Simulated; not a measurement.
# GaP with random displacements of 0.04 Å: spectral function in the small cell's zone, part 2 of 3

How much of the parent's band structure survives atomic motion in GaP with random displacements of 0.04 Å?

DFT, PBE, plane-wave PAW, default files, scalar-relativistic.

So far: Set-up; Effective bands.

### 2. Effective bands (continued)

States with weight above 0.08 nearest the zero at Γ of the zone, within the window kept, -11.1 to 3.4 eV (levels that the program groups as degenerate share a row):

| E (eV) | weight, total |
| --- | --- |
| -0.07 | 0.98 |
| -0.04 | 0.98 |
| 0.00 | 0.98 |
| 1.81 | 0.79 |

States with weight above 0.08 nearest the zero at X of the zone, within the window kept, -11.1 to 3.4 eV (levels that the program groups as degenerate share a row):

| E (eV) | weight, total |
| --- | --- |
| -2.72 | 0.38 |
| -2.71 | 0.28 |
| -2.69 | 0.48 |
| 1.50 | 0.37 |
| 1.56 | 0.08 |
| 1.59 | 0.13 |
| 1.61 | 0.10 |
| 1.68 | 0.25 |
| 1.71 | 0.36 |
| 1.85 | 0.64 |

States with weight above 0.08 nearest the zero at U of the zone, within the window kept, -11.1 to 3.4 eV (levels that the program groups as degenerate share a row):

| E (eV) | weight, total |
| --- | --- |
| -9.60 | 0.97 |
| -6.61 | 0.87 |
| -6.44 | 0.11 |
| -3.97 | 0.99 |
| -2.32 | 0.96 |
| 2.11 | 0.97 |

States with weight above 0.08 nearest the zero at K of the zone, within the window kept, -11.1 to 3.4 eV (levels that the program groups as degenerate share a row):

| E (eV) | weight, total |
| --- | --- |
| -9.59 | 0.97 |
| -6.61 | 0.90 |
| -4.00 | 0.98 |
| -2.31 | 0.95 |
| 2.13 | 0.97 |

### 3. The host crystal

System of this step: GaP. It takes space group F-43m (No. 216, cubic). The conventional cell has a = 5.451 Å, b = 5.451 Å, c = 5.451 Å, α = 90.00°, β = 90.00°, γ = 90.00°. Nearest to Ga lie 4 P at 2.36 Å. Nearest to P lie 4 Ga at 2.36 Å. Farther neighbours are not listed.

The perfect host is the reference for the supercell.

File input.yaml:

```yaml
crystal:
  lattice:
    - [0.0, 2.72525, 2.72525]
    - [2.72525, 0.0, 2.72525]
    - [2.72525, 2.72525, 0.0]
  atoms:
    - { symbol: Ga, position: [0.0, 0.0, 0.0] }
    - { symbol: P, position: [0.75, 0.75, 0.75] }
kpoints:
  mp_grid: { grid: [8, 8, 8] }
  band_path:
    path:
      - [[0.0, 0.0, 0.0], [-0.5, -0.5, 0.0], [-0.375, -0.375, 0.25]]
      - [[-0.375, 0.0, 0.375], [0.0, 0.0, 0.0], [0.0, 0.0, 0.5], [-0.5, -0.25, 0.25], [-0.5, -0.5, 0.0]]
    npoints: 11
scf:
  occupations: { method: fermi_dirac, width: 0.02 }
  n_extra_bands: 12
hamiltonian:
  xc: pbe
  pseudopotentials: { kind: paw }
output:
  forces: true
  stress: true
  dos:
    projected: true
    de: 0.05
    e_range: [-30, 12]
    nscf_kmesh: { grid: [12, 12, 12] }
  fatbands: true
```

On the command line:

```sh
dft run input.yaml --threads 4 --pin off --max-ram 12288MiB --backend cpu --events-out ev --progress --plain --runs-dir out
```

Numbers of over 12 decimals in the logs are rounded to 6 here.

The program printed:

```text
[...]
Crystal: 2 atoms, lattice volume = 40.481 Å³
Basis set: ecut = 420 eV, 749 PW (Γ), exchange–correlation on 54×54×54 points (8 copies of the dense FFT grid, shifted against one another)
Bands: 21, of which v1, the nominal top of the filled ones, is band 9 counted from 1 (8 counted from 0)
Symmetry: 24 space group operations
[...]
k-points: 29 of 512 (time reversal used)
[...]
SCF iter   1: F=—  HF=-4539.548569 eV  |F-HF|=—  |Δ(HF+E_count)|=         —  Δρ=2.07e-3  dr2=1.75e-3  ethr=1.77e-3  ⟨swp⟩=6.9  Hψ=3797  notcnv=0  defer=17
[...]
SCF iter   7: F=-4539.547891 eV  HF=-4539.547891 eV  |F-HF|=6.54e-8  |Δ(HF+E_count)|=   3.47e-7  Δρ=1.69e-5  dr2=5.39e-8  ethr=5.56e-10  ⟨swp⟩=8.7  Hψ=3682  notcnv=0
SCF 1 converged in 7 iterations: F = -4539.547891 eV  dr2 = 5.39e-8
[...]
NSCF: frozen V_eff on 68 k-points
[...]
SCF converged after 7 iterations
Free energy (F): -4539.547891 eV
[...]
Internal energy: -4539.547891 eV  (E = F + TS)
E sigma→0 (E₀):  -4539.547891 eV
Fermi energy:    7.896631 eV
[...]
--- Stress (GPa, compression-positive) ---
        2.505630      -0.000000       0.000000
        0.000000       2.505630       0.000000
        0.000000       0.000000       2.505630
  P = ⅓ Tr σ = 2.5056 GPa (25.056 kbar)
--- Band table (eV; the first three rows and the last of 29) ---
  k-point 0: bands = [... 5 lower, -5.4064, 7.0859, 7.0859, 7.0859, 8.9142, 10.9710, 10.9710, 10.9710, ... 8 higher]
  k-point 1: bands = [... 5 lower, -5.2039, 5.4582, 6.8561, 6.8561, 9.5376, 11.3200, 11.3200, 11.5528, ... 8 higher]
  k-point 2: bands = [... 5 lower, -4.6303, 3.2111, 6.4233, 6.4233, 9.2434, 11.8254, 11.8254, 13.4326, ... 8 higher]
  k-point 28: bands = [... 5 lower, -2.3486, 0.5382, 3.5112, 3.6660, 11.7868, 11.9484, 13.1883, 13.2301, ... 8 higher]
```

Run time: 1.4 s. Hardware: 4 threads of Intel Xeon Gold 6455B (Sapphire Rapids), shared host; peak memory 0.39 GiB; 5 s of CPU time.

This step gave:

- free energy: -4539.5479 eV
- Fermi energy: 7.897 eV
- symmetry operations: 24
- pressure: 2.506 GPa
- gap on the k-mesh: 1.642 eV
- gap on the path: 1.597 eV
- least direct gap on the path: 1.828 eV
- valence top on path: 0 eV

The electronic bands at the labelled points (eV, zero at the valence-band maximum; v1 is the highest filled band, c1 the lowest empty one):

| point | v4 | v3 | v2 | v1 | c1 | c2 | c3 | c4 |
| --- | --- | --- | --- | --- | --- | --- | --- | --- |
| Γ | -12.49 | 0.00 | 0.00 | 0.00 | 1.83 | 3.88 | 3.88 | 3.88 |
| 0.45 of the way | -11.63 | -3.29 | -1.51 | -1.51 | 2.33 | 3.87 | 6.36 | 6.36 |
| X | -9.53 | -6.75 | -2.68 | -2.68 | 1.66 | 1.82 | 10.58 | 10.58 |
| 0.45 of the way | -9.51 | -6.71 | -3.16 | -2.59 | 1.83 | 2.60 | 9.64 | 9.79 |
| U | -9.56 | -6.54 | -3.94 | -2.25 | 2.19 | 4.80 | 8.23 | 8.25 |
| jump to K | -9.56 | -6.54 | -3.94 | -2.25 | 2.19 | 4.80 | 8.23 | 8.25 |
| 0.45 of the way | -11.16 | -4.59 | -2.73 | -0.80 | 3.31 | 5.20 | 5.21 | 5.89 |
| Γ | -12.49 | 0.00 | 0.00 | 0.00 | 1.83 | 3.88 | 3.88 | 3.88 |
| 0.45 of the way | -11.84 | -3.48 | -0.58 | -0.58 | 2.23 | 4.68 | 4.68 | 5.98 |
| L | -10.43 | -6.63 | -1.12 | -1.12 | 1.67 | 4.71 | 4.71 | 8.28 |
| 0.45 of the way | -10.09 | -6.44 | -3.00 | -1.80 | 3.31 | 4.28 | 6.25 | 7.96 |
| W | -9.43 | -6.55 | -3.58 | -3.42 | 4.70 | 4.86 | 6.10 | 6.14 |
| 0.55 of the way | -9.49 | -6.67 | -3.10 | -3.04 | 2.59 | 2.77 | 8.74 | 8.86 |
| X | -9.53 | -6.75 | -2.68 | -2.68 | 1.66 | 1.82 | 10.58 | 10.58 |

Of the projections kept (Ga s, Ga p, P s, P p, not projected), the largest for each band there; the rest of the weight can lie on other orbitals:

| point | v4 | v3 | v2 | v1 | c1 | c2 | c3 | c4 |
| --- | --- | --- | --- | --- | --- | --- | --- | --- |
| Γ | P s 0.52 | P p 0.87 | P p 0.87 | P p 0.87 | Ga s 0.52 | Ga p 0.83 | Ga p 0.83 | Ga p 0.83 |
| X | P s 0.64 | Ga s 0.51 | P p 0.67 | P p 0.67 | Ga p 0.61 | P p 0.42 | Ga p 0.57 | Ga p 0.57 |
| U | P s 0.63 | Ga s 0.51 | P p 0.59 | P p 0.68 | Ga p 0.35 | P p 0.33 | Ga p 0.54 | not projected 0.77 |
| K | P s 0.63 | Ga s 0.51 | P p 0.59 | P p 0.68 | Ga p 0.35 | P p 0.33 | Ga p 0.54 | not projected 0.77 |
| Γ | P s 0.52 | P p 0.87 | P p 0.87 | P p 0.87 | Ga s 0.52 | Ga p 0.83 | Ga p 0.83 | Ga p 0.83 |
| L | P s 0.54 | P p 0.47 | P p 0.75 | P p 0.75 | Ga s 0.36 | Ga p 0.60 | Ga p 0.60 | not projected 0.68 |

The electronic bands as a text plot (rows in eV, shown from -8.0 to 3.9 only):

```
    3.6 |+++++++        +              +              ++    +
    3.1 |   +   ++           ++++++                  +       +
    2.6 |  + +    +    +  +++      ++     +         +         +
    2.2 | +   ++   ++ + ++           ++ ++ +++     +          ++
    1.7 |+      ++++++++               +      +++++             +
    1.2 |
    0.7 |
    0.2 |*                          *****
   -0.3 | **                     ****** ****
   -0.8 |  **                  **  *     *  ****
   -1.3 |    **              **   * *           *****
   -1.8 |   *  *          ***             *        * *
   -2.3 |    *  ****    **       * *                * **
   -2.8 |           ****       **          *         *  **    ***
   -3.3 |     *        *      *   *         *         *   ****
   -3.8 |               **  **   *                     *****
   -4.3 |      *          **                 *
   -4.8 |       **             **
   -5.3 |         *           *
   -5.8 |                    *                *
   -6.3 |          *      ***                  **    *****
   -6.8 |           ******                       ****     *******
   -7.3 |
   -7.8 |
         Γ           X  U|K            Γ         L        W     X
```

The DOS has structure finer than the step of the table below, so its rows give means over 1 eV, whole bins alone (the curve runs from -16.1 to 12.8 eV). Peaks (eV: height): total -14.4: 47.0; P 3p -6.3: 1.06, -3.7: 0.782, -2.6: 1.04, 2.9: 0.569; Ga 4p -2.6: 0.507, 2.9: 0.576, 4.6: 1.22, 5.7: 0.772; P 3s -14.6: 0.559, -9.6: 0.760, -6.3: 0.117, 2.9: 0.267; Ga 4s -10.4: 0.197, -6.4: 0.976, 2.9: 0.526.

Table of DOS by E, zero at the valence-band maximum; means over each step; values in states/eV/cell:

| E (eV) | total | P 3p | Ga 4p | P 3s | Ga 4s | Ga 3d |
| --- | --- | --- | --- | --- | --- | --- |
| -15 | 4.83 | 0.0230 | 0.0132 | 0.0576 | 0.00332 | 4.73 |
| -14 | 5.17 | 0.0176 | 0.00147 | 9.9e-4 | 2.6e-4 | 5.14 |
| -13 | 8.8e-4 | 7.2e-6 | 3.6e-5 | 4.4e-4 | 3.9e-4 | 0 |
| -12 | 0.239 | 0.00844 | 0.0415 | 0.108 | 0.0763 | 0.00378 |
| -11 | 0.604 | 0.0274 | 0.145 | 0.283 | 0.128 | 0.0175 |
| -10 | 1.11 | 0.0297 | 0.298 | 0.624 | 0.116 | 0.0420 |
| -9 | 0.0420 | 2.4e-4 | 0.0127 | 0.0265 | 7.7e-4 | 0.00170 |
| -8 | 0 | 0 | 0 | 0 | 0 | 0 |
| -7 | 0.169 | 0.0760 | 0.00838 | 0.00388 | 0.0794 | 5.2e-4 |
| -6 | 1.13 | 0.497 | 0.117 | 0.0767 | 0.426 | 0.00496 |
| -5 | 0.347 | 0.156 | 0.0402 | 0.0491 | 0.0964 | 0.00307 |
| -4 | 0.608 | 0.339 | 0.174 | 0.0346 | 0.0520 | 0.00408 |
| -3 | 1.25 | 0.760 | 0.388 | 0.0340 | 0.0558 | 0.00712 |
| -2 | 1.46 | 0.975 | 0.415 | 0.0215 | 0.0349 | 0.00994 |
| -1 | 0.925 | 0.678 | 0.214 | 0.00719 | 0.0112 | 0.00843 |
| 0 | 0.103 | 0.0839 | 0.0160 | 3.7e-4 | 5.6e-4 | 0.00124 |
| 1 | 0 | 1.1e-6 | 3.6e-6 | 1.4e-6 | 1.3e-6 | 0 |
| 2 | 0.488 | 0.0958 | 0.153 | 0.0772 | 0.105 | 0.00136 |
| 3 | 1.51 | 0.404 | 0.402 | 0.179 | 0.346 | 0.00371 |
| 4 | 1.04 | 0.232 | 0.431 | 0.0969 | 0.108 | 0.00151 |
| 5 | 1.52 | 0.355 | 0.717 | 0.0524 | 0.0902 | 0.00234 |
| 6 | 1.35 | 0.294 | 0.573 | 0.0552 | 0.0571 | 0.00168 |
| 7 | 0.839 | 0.157 | 0.321 | 0.0456 | 0.0266 | 9.1e-4 |
| 8 | 1.24 | 0.172 | 0.313 | 0.0437 | 0.0385 | 8.6e-4 |
| 9 | 1.06 | 0.113 | 0.215 | 0.0241 | 0.0219 | 5.2e-4 |
| 10 | 1.32 | 0.103 | 0.203 | 0.0215 | 0.0239 | 5.1e-4 |
| 11 | 1.26 | 0.0597 | 0.122 | 0.0133 | 0.0146 | 3.2e-4 |
| 12 | 1.32 | 0.0463 | 0.0840 | 0.0129 | 0.00813 | 1.6e-4 |

Maxima picked by a test of local sharpness, so broad peaks and shoulders can be missing; peaks within 0.45 eV of a curve's cut are left out. Valence peaks, by row:

| photon energy (eV) | binding energy (eV) | height (% of the maximum within 13 eV) | main shell | its share (%) |
| --- | --- | --- | --- | --- |
| 21.2 | 9.706 | 30.11 | Ga 4p | 65.69 |
| 21.2 | 6.356 | 70.31 | P 3p | 80.75 |
| 21.2 | 3.606 | 72.9 | P 3p | 66.21 |
| 21.2 | 2.506 | 100 | P 3p | 69.69 |
| 40.8 | 14.51 | 4881 | Ga 3d | 99.52 |
| 40.8 | 9.706 | 93.25 | P 3s | 80 |
| 40.8 | 6.356 | 100 | P 3p | 58.88 |
| 40.8 | 3.606 | 64.67 | P 3p | 77.41 |
| 40.8 | 2.506 | 87.57 | P 3p | 82.53 |
| 1487 | 14.51 | 5487 | Ga 3d | 99.68 |
| 1487 | 10.21 | 99.49 | P 3s | 66.42 |
| 1487 | 9.756 | 99.73 | P 3s | 72.61 |
| 1487 | 6.356 | 100 | Ga 4s | 64.86 |
| 1487 | 3.606 | 38.59 | P 3p | 40.27 |
| 1487 | 2.556 | 47.05 | P 3p | 47.47 |
| 2984 | 14.51 | 2026 | Ga 3d | 99.26 |
| 2984 | 10.26 | 87.74 | P 3s | 68.19 |
| 2984 | 9.756 | 85.8 | P 3s | 77.07 |
| 2984 | 6.356 | 100 | Ga 4s | 77.46 |
| 2984 | 3.606 | 27.58 | Ga 4p | 34.16 |
| 2984 | 2.556 | 31.56 | Ga 4p | 37.25 |
| 8048 | 14.51 | 383.4 | Ga 3d | 97.18 |
| 8048 | 10.31 | 68.63 | P 3s | 64.45 |
| 8048 | 6.356 | 100 | Ga 4s | 88.43 |
| 8048 | 3.556 | 17.34 | Ga 4s | 41.61 |
| 8048 | 2.606 | 17.93 | Ga 4p | 34.97 |

Recipe: projected DOS times atomic cross section and asymmetry factor (unpolarised light, 60° from the beam), occupied states only, Fermi edge at 77 K, a Lorentzian width of 0.1 eV growing by 0 eV per eV of binding energy, and a resolution of 0.2 eV. Curves are cut 10 eV under the photon energy, above any shell that the free atom's threshold puts out of reach, or at the lower edge of the window: 11.2 eV at 21.2 eV, 16.2 eV at 40.8 eV, 16.2 eV at 1486.7 eV, 16.2 eV at 2984.3 eV and 16.2 eV at 8047.8 eV. Matrix elements of the solid and inelastic losses aren't modelled, nor non-dipole terms, which matter above 3 keV.

How the area divides among the shells (%):

| shell | 21.2 eV | 40.8 eV | 1486.7 eV | 2984.3 eV | 8047.8 eV |
| --- | --- | --- | --- | --- | --- |
| Ga 4s | 0.4 | 1.6 | 3.8 | 10.2 | 31.4 |
| Ga 4p | 29.6 | 1.4 | 2.4 | 4.2 | 6.1 |
| Ga 3d | 0.0 | 79.1 | 84.5 | 69.7 | 34.9 |
| P 3s | 3.9 | 6.5 | 6.0 | 12.3 | 24.8 |
| P 3p | 66.1 | 11.4 | 3.3 | 3.6 | 2.8 |

Cross sections used, in Mb an electron:

| shell | 21.2 eV | 40.8 eV | 1486.7 eV | 2984.3 eV | 8047.8 eV |
| --- | --- | --- | --- | --- | --- |
| Ga 4s | 0.0091 | 0.067 | 5.8e-4 | 1.5e-4 | 1.6e-5 |
| Ga 4p | 0.35 | 0.035 | 2.1e-4 | 3.6e-5 | 1.9e-6 |
| Ga 3d | - | 0.40 | 0.0015 | 1.2e-4 | 2.2e-6 |
| P 3s | 0.075 | 0.21 | 7.5e-4 | 1.4e-4 | 1.1e-5 |
| P 3p | 0.40 | 0.15 | 1.6e-4 | 1.6e-5 | 4.8e-7 |

At this level the gap is 1.60 eV on the path.

(Part 2 of 3 ends here.)

[Logs are printed without paths, hosts, clocks, repeated set-up lines and the standing remarks that a program may print on its own settings, such as how far it seeks lower states.]

[Hosts, paths, dates, database ids (printed as entryN), source tags and the programs' standing remarks are cut or masked in the printed files.]

[Maps of the electrostatic potential energy from the program leave out the sawtooth potential of an applied field or a dipole correction, so their vacuum need not be flat; work functions include it.]
